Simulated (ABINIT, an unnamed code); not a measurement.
# NbC (Niobocarbide): phonons by linear response, part 4 of 4

How does NbC (Niobocarbide) vibrate, and is this structure a minimum?

ABINIT 10.8.3; DFT PBE, scalar-relativistic, plane waves, PseudoDojo norm-conserving pseudopotentials.

So far, highest frequency (cm⁻¹): step 7 (interpolated phonon bands) 644.

## 9. Cross-check with the unnamed code

A second program on the same cell, potentials, cutoff and meshes tests the implementation of the phonon response, not its convergence.

This step: DFT PBE, scalar-relativistic, plane waves, PseudoDojo norm-conserving pseudopotentials (unnamed code).

Contents of input.yaml:

```yaml
crystal:
  lattice:
    - [0.0, 2.2431415098, 2.2431415098]
    - [2.2431415098, 0.0, 2.2431415098]
    - [2.2431415098, 2.2431415098, 0.0]
  atoms:
    - { symbol: Nb, position: [0.0, 0.0, 0.0] }
    - { symbol: C, position: [0.5, 0.5, 0.5] }
kpoints:
  mp_grid: { grid: [10, 10, 10] }
hamiltonian:
  xc: pbe
  pseudopotentials: { kind: nc, accuracy: standard }
scf:
  occupations: { method: gaussian, width: 0.27211 }
output:
  eigenvalues: true
basis:
  ecutwfc: 1006.821
phonons:
  method: dfpt
  qmesh: [2, 2, 2]
  temperatures: { t_max: 1000, t_step: 50 }
  qpath:
    path:
      - [[0.0, 0.0, 0.0], [0.5, 0.0, 0.5], [0.625, 0.25, 0.625]]
      - [[0.375, 0.375, 0.75], [0.0, 0.0, 0.0], [0.5, 0.5, 0.5], [0.5, 0.25, 0.75], [0.5, 0.0, 0.5]]
    npoints: 10
  electrical_resistivity: { temperatures: [77, 300], mesh: [30, 30, 30] }
```

On the command line:

```
dft run input.yaml --threads 4 --pin off --max-ram 16384MiB --backend cpu --events-out ev --progress --plain --runs-dir out
```

Numbers of over 12 decimals in the logs are rounded to 6 here.

The program printed:

```text
Warning: basis.ecutwfc = 1006.821 eV is below the records' recommended 1115.666836 eV, and the density's cutoff is lower with it unless basis.ecutrho_ratio is high enough to keep the records' density cutoff: compare with a run at a higher cutoff
Engine: dft, x86_64-unknown-linux-gnu
Pseudopotentials: kind: nc
Pseudopotential: Nb, nc, valence charge 13, recommended cutoff 1115.666836 eV (normal), Nb.nc.paw (PseudoDojo's, or run here from an input of PseudoDojo's; its table is named by hamiltonian.pseudopotentials.accuracy)
Pseudopotential: C, nc, valence charge 4, recommended cutoff 1115.666836 eV (normal), C.nc.paw (PseudoDojo's, or run here from an input of PseudoDojo's; its table is named by hamiltonian.pseudopotentials.accuracy)
Functional definition: PBE
  parameter kappa = 0.804
  parameter beta = 0.066725
  exchange = pbe_x(kappa = kappa, mu = beta*pi^2/3)
  correlation = pbe_c(beta = beta)
Crystal: 2 atoms, lattice volume = 22.574 Å³
Basis set: ecut = 1006.821 eV, 1639 PW (Γ), exchange–correlation on 72×72×72 points (8 copies of the dense FFT grid, shifted against one another)
Bands: 13, of which v1, the nominal top of the filled ones, is band 9 counted from 1 (8 counted from 0)
Symmetry: 48 space group operations
k-points: 47 of 1000
Non-local potential: Nb, projectors of the file, l = 0: 2, l = 1: 2, l = 2: 2
Non-local potential: C, projectors of the file, l = 0: 2, l = 1: 2
Initial density: superposition of atomic densities (chi_scale 0.1, normalization cell, long waves kept (reshape's long-wave potential 0.00 eV rms))
Initial wavefunctions: pseudopotential atomic-orbital guess
Functional: x = pbe(κ = 0.804, μ = 0.219515), c = pbe(β = 0.066725)
SCF iter   1: F=—  HF=-1862.167827 eV  |F-HF|=—  |Δ(HF+E_count)|=         —  Δρ=1.67e-1  dr2=9.06e0  ethr=3.10e-3  ⟨swp⟩=6.2  Hψ=8745  notcnv=0
automatic band count: the SCF goes on with 17 bands, as 13 were too few: they end inside the smearing window of the response
preconditioner: auto → none  [insulator: Δε(μ)=0.313 eV  Ē_g=14.827 eV  σ=0.272 eV  W_gap=0.52  n_scr=8 (ndim 8)  ℏωp=23.4 eV  f_vac=0.000  D(μ)=0.55/eV (n_scr^D=0)  ε∞_Penn≈3.5]
SCF iter   2: F=—  HF=-1861.296563 eV  |F-HF|=—  |Δ(HF+E_count)|=   8.71e-1  Δρ=1.47e-1  dr2=6.17e0  ethr=3.10e-3  ⟨swp⟩=4.4  Hψ=2176  notcnv=0  defer=152
SCF iter   3: F=—  HF=-1859.923437 eV  |F-HF|=—  |Δ(HF+E_count)|=    1.37e0  Δρ=2.49e-2  dr2=8.91e-2  ethr=3.10e-3  ⟨swp⟩=3.4  Hψ=1798  notcnv=0  defer=138
SCF iter   4: F=—  HF=-1859.982891 eV  |F-HF|=—  |Δ(HF+E_count)|=   5.95e-2  Δρ=2.89e-2  dr2=2.32e-1  ethr=5.24e-4  ⟨swp⟩=2.2  Hψ=1652  notcnv=0  defer=141  recentre
SCF iter   5: F=—  HF=-1859.908477 eV  |F-HF|=—  |Δ(HF+E_count)|=   7.44e-2  Δρ=5.03e-3  dr2=4.27e-3  ethr=5.24e-4  ⟨swp⟩=2.0  Hψ=1112  notcnv=0  defer=141
SCF iter   6: F=—  HF=-1859.907519 eV  |F-HF|=—  |Δ(HF+E_count)|=   9.57e-4  Δρ=1.96e-3  dr2=8.43e-4  ethr=2.51e-5  ⟨swp⟩=1.6  Hψ=903  notcnv=0  defer=141
SCF iter   7: F=—  HF=-1859.907270 eV  |F-HF|=—  |Δ(HF+E_count)|=   2.49e-4  Δρ=3.44e-4  dr2=2.89e-5  ethr=4.96e-6  ⟨swp⟩=2.5  Hψ=1066  notcnv=0  defer=141
SCF iter   8: F=—  HF=-1859.907264 eV  |F-HF|=—  |Δ(HF+E_count)|=   6.27e-6  Δρ=2.82e-5  dr2=1.92e-7  ethr=1.70e-7  ⟨swp⟩=2.6  Hψ=1091  notcnv=0  defer=141
SCF iter   9: F=—  HF=-1859.907261 eV  |F-HF|=—  |Δ(HF+E_count)|=   2.58e-6  Δρ=1.96e-6  dr2=8.52e-10  ethr=1.13e-9  ⟨swp⟩=3.0  Hψ=1263  notcnv=0  defer=137
SCF iter  10: F=-1859.907261 eV  HF=-1859.907261 eV  |F-HF|=2.05e-12  |Δ(HF+E_count)|=  3.59e-10  Δρ=1.26e-7  dr2=2.60e-12  ethr=1.00e-12  ⟨swp⟩=14.7  Hψ=6401  notcnv=0
SCF 1 converged in 10 iterations: F = -1859.907261 eV  dr2 = 2.60e-12
phonons: the bands overlap, so this run is a metal and interpolates without the dipole-dipole term. If the crystal is really an insulator or semiconductor, its LO-TO splitting is missing
NSCF: frozen V_eff on 47 k-points
NSCF: frozen V_eff on 102 k-points
DFPT response loops at q = (0, 0, 0) (fractional): preconditioner auto → Kerker (q_TF=auto, 2.602 Å⁻¹) (partly filled bands, converged f_vac=0.000); β = 1.00, the filter's whole step (`scf.mixing.beta` (0.50) is not read by the response loops under this deck's `scf.mixing.preconditioner`; to damp them name `kerker` or `kerker_dos`, under which they read `scf.mixing.beta`, and type it under 1.00, their step now; both keys bind the ground state too); Broyden in place of MSR1
NSCF: frozen V_eff on 564 k-points
DFPT response loops at q = (0, 0, -0.5) (fractional): mixed as the last ones told, above
NSCF: frozen V_eff on 342 k-points
DFPT response loops at q = (0, -0.5, -0.5) (fractional): mixed as the last ones told, above
Bands: 17, of which v1, the nominal top of the filled ones, is band 9 counted from 1 (8 counted from 0)
SCF iter   1: F=—  HF=-1862.167827 eV  |F-HF|=—  |Δ(HF+E_count)|=         —  Δρ=1.67e-1  dr2=9.06e0  ethr=3.10e-3  ⟨swp⟩=6.2  Hψ=4975  notcnv=0
SCF iter   2: F=—  HF=-1861.296563 eV  |F-HF|=—  |Δ(HF+E_count)|=   8.71e-1  Δρ=1.47e-1  dr2=6.17e0  ethr=3.10e-3  ⟨swp⟩=4.4  Hψ=2176  notcnv=0  defer=152
SCF iter   3: F=—  HF=-1859.923437 eV  |F-HF|=—  |Δ(HF+E_count)|=    1.37e0  Δρ=2.49e-2  dr2=8.91e-2  ethr=3.10e-3  ⟨swp⟩=3.4  Hψ=1798  notcnv=0  defer=138
SCF iter   4: F=—  HF=-1859.982891 eV  |F-HF|=—  |Δ(HF+E_count)|=   5.95e-2  Δρ=2.89e-2  dr2=2.32e-1  ethr=5.24e-4  ⟨swp⟩=2.2  Hψ=1652  notcnv=0  defer=141  recentre
SCF iter   5: F=—  HF=-1859.908477 eV  |F-HF|=—  |Δ(HF+E_count)|=   7.44e-2  Δρ=5.03e-3  dr2=4.27e-3  ethr=5.24e-4  ⟨swp⟩=2.0  Hψ=1112  notcnv=0  defer=141
SCF iter   6: F=—  HF=-1859.907519 eV  |F-HF|=—  |Δ(HF+E_count)|=   9.57e-4  Δρ=1.96e-3  dr2=8.43e-4  ethr=2.51e-5  ⟨swp⟩=1.6  Hψ=903  notcnv=0  defer=141
SCF iter   7: F=—  HF=-1859.907270 eV  |F-HF|=—  |Δ(HF+E_count)|=   2.49e-4  Δρ=3.44e-4  dr2=2.89e-5  ethr=4.96e-6  ⟨swp⟩=2.5  Hψ=1066  notcnv=0  defer=141
SCF iter   8: F=—  HF=-1859.907264 eV  |F-HF|=—  |Δ(HF+E_count)|=   6.27e-6  Δρ=2.82e-5  dr2=1.92e-7  ethr=1.70e-7  ⟨swp⟩=2.6  Hψ=1091  notcnv=0  defer=141
SCF iter   9: F=—  HF=-1859.907261 eV  |F-HF|=—  |Δ(HF+E_count)|=   2.58e-6  Δρ=1.96e-6  dr2=8.52e-10  ethr=1.13e-9  ⟨swp⟩=3.0  Hψ=1263  notcnv=0  defer=137
SCF iter  10: F=-1859.907261 eV  HF=-1859.907261 eV  |F-HF|=1.36e-12  |Δ(HF+E_count)|=  3.59e-10  Δρ=1.27e-7  dr2=2.64e-12  ethr=1.00e-12  ⟨swp⟩=3.0  Hψ=2649  notcnv=0
SCF 2 converged in 10 iterations: F = -1859.907261 eV  dr2 = 2.64e-12
NSCF: frozen V_eff on 752 k-points
SCF converged after 10 iterations
Free energy (F): -1859.907261 eV
Harris-Foulkes:  -1859.907261 eV  (|F-HF|=2.05e-12)
Internal energy: -1859.887592 eV  (E = F + TS)
E sigma→0 (E₀):  -1859.897426 eV
Entropy (-TS):   -0.019669 eV (-9.835 meV/atom)
Fermi energy:    18.743089 eV
--- Per-component energies (eV) ---
  E_band       = -33.805321
  E_kinetic    = 601.359596
  E_local      = -913.136036  (includes V_loc(G=0)·N_el)
  E_nonlocal   = 206.894941
  E_hartree    = 201.986215
  E_xc         = -413.875702
  E_vxc        = -332.896245  (∫ρ·V_xc dr)
  E_ewald      = -1543.116606
  E_smearing   = -0.019669  (= −TS)
  E_closure    = 0.000000  (closes the sum)
  Σ components = -1859.907261   (vs F -1859.907261, Δ=0.00e0)
--- Band table (eV; the first three rows and the last of 47) ---
  k-point 0: bands = [... 5 lower, 17.4505, 17.4505, 17.4505, 18.5291, 18.5291, 18.5291, 19.0903, 19.0903, ... 4 higher]
  k-point 1: bands = [... 5 lower, 16.4838, 16.8409, 16.8409, 17.9390, 17.9390, 19.0223, 20.7809, 20.7809, ... 4 higher]
  k-point 2: bands = [... 5 lower, 14.9123, 15.5175, 15.5175, 18.5250, 18.5250, 19.5794, 22.9132, 22.9132, ... 4 higher]
  k-point 46: bands = [... 5 lower, 14.3470, 14.3903, 14.4785, 19.4937, 20.9318, 21.9168, 23.4199, 24.3710, ... 4 higher]
--- Phonons (Γ-DFPT): 2 representative perturbations + reference (Σ response iterations 7) ---
  ASR residual: 1.683e-4 → 0.000e0 eV/Å²; symmetrization residual: 2.662e-8 eV/Å²
  ASR residual per site (eV/Å²): 1.68e-4 8.72e-5
  Γ frequencies (cm⁻¹): 0.00 0.00 0.00 518.03 518.03 518.03
--- Phonons (arbitrary-q DFPT): 3 irreducible q on the 2×2×2 mesh ---
  q = [0.0000, 0.0000, 0.0000] (star 1, of the zone-centre solve; hermiticity 5.07e-9, symmetrization 9.31e-15): -0.00 -0.00 0.00 518.03 518.03 518.03
  q = [0.0000, 0.0000, -0.5000] (star 4, 2 solved perturbations on 282 of 1000 k-point pairs; hermiticity 6.39e-14, symmetrization 1.52e-13): 105.43 105.43 158.57 579.94 579.94 644.03
  q = [0.0000, -0.5000, -0.5000] (star 3, 4 solved perturbations in 546 linear systems a pass and spin channel, the states on 171 of 1000 k-point pairs; hermiticity 1.45e-8, symmetrization 9.46e-14): 203.55 203.55 235.60 535.78 535.78 578.37
  sum rule: each row above includes the acoustic sum rule's correction from the zone centre's row sums; it moved no ω² by more than (1.41 cm⁻¹)²
  mesh force constants: q→R imaginary residual 2.14e-17; ASR residual 1.683e-4 → 0.000e0 eV/Å²; symmetrization residual 1.776e-14 eV/Å²
  interpolated dispersion: 62 rows × 6 modes
  density of states and harmonic sums: on the 24×24×24 q-mesh, interpolated from the force constants of a 2×2×2 supercell (no non-analytic term)
  largest difference from the sums on the solved wave vectors: F 5.18e-2 eV, S 8.41e-5 and C_V 3.23e-5 eV/K
  zero-point energy: 0.135593 eV/cell   skipped modes (ω ≤ 0): 3   left out of the sums: 3.62e-5 of the cell's modes: C_V's classical limit lies that fraction below 3 k_B per atom; for a crystal, a wire or a layer, F and S can be off by more, and a phonons.interpolated_qmesh denser along its periods is the remedy for the sampling
--- Electrical resistivity: potentials and phonons of a 2×2×2 supercell ---
  scattering by harmonic phonons alone, with no dipole-dipole term; scattering by other electrons, impurities, surfaces and spin disorder is left out, and so is spin–orbit coupling
  the resistivity is that of a variational response, whose dependence on the energy is improved iteratively
  at the Fermi level of each mesh (of a tensor a third of its trace):
           mesh   spin    states/(eV spin)  plasma energy (eV)         λ      λ_tr    ħω_log (meV)
       30×30×30                     0.3707              7.4220    0.9099    1.0960          25.112
       15×15×15                     0.3687              7.4070    0.9055    1.0896          25.126
  resistivity on the deck's mesh, µΩ·cm:
     T (K)       trace/3  mesh converged            xx            yy            zz    lowest order   relaxation time
     77.00      1.9423e0             yes      1.9423e0      1.9423e0      1.9423e0        2.5043e0          1.7911e0
    300.00      2.0292e1             yes      2.0292e1      2.0292e1      2.0292e1        2.0967e1          1.7237e1
  mean free path at 77 K (of a tensor a third of its trace): 44.5 nm by what each carries, 37.0 by the Fermi surface alone
  Hall coefficient in a weak field at 77 K (a third of the trace): -9.207e-11 m³/C (as a tensor it moves by 1.8 % between the two finest meshes); by each state's relaxation time: -9.911e-11 m³/C; by a constant relaxation time: -8.696e-11 m³/C
  mean free path at 300 K (of a tensor a third of its trace): 3.64 nm by what each carries, 3.54 by the Fermi surface alone
  Hall coefficient in a weak field at 300 K (a third of the trace): -7.233e-11 m³/C (as a tensor it moves by 1.6 % between the two finest meshes); by each state's relaxation time: -8.781e-11 m³/C; by a constant relaxation time: -8.750e-11 m³/C
  the resistivity times a path that all electrons share, by the Fermi surface of the deck's mesh alone (a third of the trace): 7.190e-16 Ω·m²
  converged in the mesh: between neighbouring meshes, the two finest first, λ moves by 0.48 %, λ_tr by 0.58 % and the resistivity by up to 0.19 %; an estimate, no bound, puts it up to 1.0e-7 % above the Boltzmann equation's exact value after up to 5 iterations (at most 30 are made, fewer where the estimate is under 1.0e-6 % of each spin channel's own resistivity)
  vibrations of 8 cells: unjudged by the run; compare a larger repeat
  the changes of the potential over all sites missed a rigid shift's by 0.00 % (the site terms' by 0.00 %)
  between the force constants' wavevectors the phonons are obtained by Fourier interpolation alone: along a vector of fewer than three repeats the shortest translation of the supercell is 6.345 Å, and under 7.500 Å the phonon self-energy is left out by default: enlarge phonons.supercell (under dfpt, phonons.qmesh)
```

Run time: 78 s. Hardware: 4 threads of Intel Xeon 6975P-C (Granite Rapids), shared host; peak memory 1.8 GiB; 5 min of CPU time.

Numbers from this step:

* sum-rule residual before enforcement: 1.68e-4 eV/Å²
* highest optical zone-centre mode (no LO-TO term): 518.0 cm⁻¹
* lowest optical zone-centre mode: 518.0 cm⁻¹
* lowest mode on the q mesh (acoustic ones at the zone centre apart): 105.4 cm⁻¹

## 10. Side by side: ABINIT PseudoDojo and the unnamed code, PseudoDojo

Numbers from this step:

* root-mean-square difference: 0.11 cm⁻¹
* largest difference: 0.15 cm⁻¹
* root-mean-square difference on the path: 0.1 cm⁻¹
* largest difference on the path: 0.1 cm⁻¹

The 12 of 15 modes that differ most. Frequencies side by side:

| q (reciprocal lattice) | mode | ABINIT PseudoDojo (cm⁻¹) | unnamed code, PseudoDojo (cm⁻¹) |
| --- | --- | --- | --- |
| 0 0 0 | 4 | 518.2 | 518 |
| 0 0 0 | 5 | 518.2 | 518 |
| 0 0 0 | 6 | 518.2 | 518 |
| 0.5 0 0 | 1 | 105.5 | 105.4 |
| 0.5 0 0 | 2 | 105.5 | 105.4 |
| 0.5 0 0 | 3 | 158.6 | 158.6 |
| 0.5 0 0 | 4 | 580.1 | 579.9 |
| 0.5 0 0 | 5 | 580.1 | 579.9 |
| 0.5 0 0 | 6 | 644.2 | 644 |
| 0.5 0.5 0 | 4 | 535.9 | 535.8 |
| 0.5 0.5 0 | 5 | 535.9 | 535.8 |
| 0.5 0.5 0 | 6 | 578.5 | 578.4 |

The interpolated bands of the two lie on top of each other.

At the solved wavevectors the largest difference (acoustic modes at Γ apart) is 0.02 % of the highest mode.

## 11. Summary of results

| Property | Result |
| --- | --- |
| space group after relaxation | Fm-3m |
| volume per atom | 11.3 Å³ |
| highest optical zone-centre mode (no LO-TO term) | 518.2 cm⁻¹ |
| q mesh | 2×2×2 |
| lowest mode on the q mesh (acoustic ones at the zone centre apart) | 105.5 cm⁻¹ |
| imaginary modes on the q mesh | none |
| largest difference from the unnamed code, PseudoDojo | 0.15 cm⁻¹ |

NbC (Niobocarbide) is dynamically stable on the 2×2×2 mesh; its spectrum reaches 644 cm⁻¹. At the PBE level the optical modes of NbC (Niobocarbide) at the zone centre lie at 518 cm⁻¹. The base run prints -0.75 GPa, mostly the error of a finite basis; the relaxation, with a smoothed and higher cutoff, had brought the cell to rest. ABINIT PseudoDojo and the unnamed code, PseudoDojo agree to 0.15 cm⁻¹ (0.02 % of the highest mode compared) on all solved modes but the acoustic ones at Γ, without the LO-TO term. These are harmonic frequencies at zero temperature: anharmonic shifts and linewidths and thermal expansion are left out. In a metal the frequencies hang on the k mesh and the smearing, most of all near Kohn anomalies. The runs are without spin polarisation, although the cell has an odd electron count or an open d or f shell, so a magnetic state was not tested. The unnamed code warns that the cutoff lies 10 % under the one recommended for these files; agreement at one cutoff is not convergence. Electron-phonon sums were run after this but are left out, since no second program bore their λ out within 30 %; a λ that a log prints is not taken as a result. The q mesh stands for a supercell only 6.3 Å across, so branches between the solved wavevectors are rough.

[Host names and launcher messages were left out of these logs when they were recorded.]

[Logs are printed without paths, hosts, clocks, repeated set-up lines and the standing remarks that a program may print on its own settings, such as how far it seeks lower states.]

[Hosts, paths, dates, database ids (printed as entryN), source tags and the programs' standing remarks are cut or masked in the printed files.]
